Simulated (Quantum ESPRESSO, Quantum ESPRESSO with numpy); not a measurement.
Records of electronic-structure calculations.

```xyz
2
Lattice="0.000 3.209 3.209 3.209 0.000 3.209 3.209 3.209 0.000" Properties=species:S:1:pos:R:3 pbc="T T T" subject="TlBr: polar coupling, polarons and model mobilities" method="DFT LDA, scalar-relativistic, plane waves, PseudoDojo norm-conserving pseudopotentials" program="Quantum ESPRESSO 7.5 and Quantum ESPRESSO with numpy post-processing" settings_of_one_run="cutoff 62 Ry, 6×6×6 k-mesh, fixed occupations, acoustic sum rule “simple”, q direction (1, 0, 0)" notes="The continuum model cannot tell whether a carrier traps itself on a few atoms, as holes do in many halides and oxides. Two models stand side by side: the polaron model dresses the carrier and counts polar modes alone, while the relaxation-time model keeps the bare mass and adds acoustic and impurity scattering, so their mobilities need not agree. Hellwarth’s formula also reads low where kT is well under the phonon energy, by about 3kT/2ħω. These are closed-form models on parabolic, isotropic bands, good for trends. They leave out intervalley, optical deformation and piezoelectric scattering, so where polar coupling is weak the mobilities can be several times too high, for holes up to ten times. Semilocal functionals usually give gaps that are too small, and light masses that are too light along with them. Spin–orbit coupling is left out, which can shift and split bands of the heavier elements." electron_polaron="α = 1.64, binding 23.4 meV, Hellwarth mobility (polar modes) 83.1 cm²/Vs at 300 K" hole_polaron="α = 1.75, binding 25 meV, Hellwarth mobility (polar modes) 67.4 cm²/Vs at 300 K" electron_mobility_model_300_k_1e17_cm_minus3="107 cm²/Vs" electron_hydrogenic_level="12.2 meV, effective-mass donor or acceptor, conductivity mass and static constant" electron_bohr_radius="34.7 Å" hole_hydrogenic_level="13.9 meV, effective-mass donor or acceptor, conductivity mass and static constant" hole_bohr_radius="30.4 Å" froehlich_estimate_of_the_gap_shift="-47.1 meV, zero-point, weak-coupling estimate" wannier_exciton_binding="49.1, 6.52 meV, with eps_inf and with eps_static"
Tl    0.000    0.000    0.000
Br    3.209    3.209    3.209
```

Measured cost of this study's runs, whether or not they are used above (LDA, TlBr, 2 atoms, cutoff 62 Ry), on shared hosts:

| program | run | k-mesh | dense mesh | hardware | runs | wall time |
| --- | --- | --- | --- | --- | --- | --- |
| Quantum ESPRESSO's pw.x | SCF | 6×6×6 | – | 4 MPI ranks of Arm Neoverse V2 | 8 | 3.9 to 6.7 s each |
| Quantum ESPRESSO's pw.x | cell relaxation | 6×6×6 | – | 4 MPI ranks of Arm Neoverse V2 | 1 | 30 s |
| Quantum ESPRESSO's pw.x | states at fixed density | 18×18×18 | 18×18×18 | 4 MPI ranks of Arm Neoverse V2 | 1 | 31 s |
| Quantum ESPRESSO's pw.x | bands at fixed density | – | – | 4 MPI ranks of Arm Neoverse V2 | 8 | 1.7 to 17 s each |
| Quantum ESPRESSO's ph.x | phonons by linear response | 6×6×6 | – | 4 MPI ranks of Arm Neoverse V2 | 1 | 76 s |
| Quantum ESPRESSO's dynmat.x | zone-centre modes, IR and Raman | 6×6×6 | – | 1 thread of Arm Neoverse V2 | 2 | 0.47 s each |

Each time is that of one step. Some steps read the files of earlier runs, which need not all be listed here.

[Launcher and loader lines and one remark on files are left out of these logs.]

[Logs are printed without paths, hosts, clocks, repeated set-up lines and the standing remarks that a program may print on its own settings, such as how far it seeks lower states.]

[Hosts, paths, dates, database ids (printed as entryN), source tags and the programs' standing remarks are cut or masked in the printed files.]
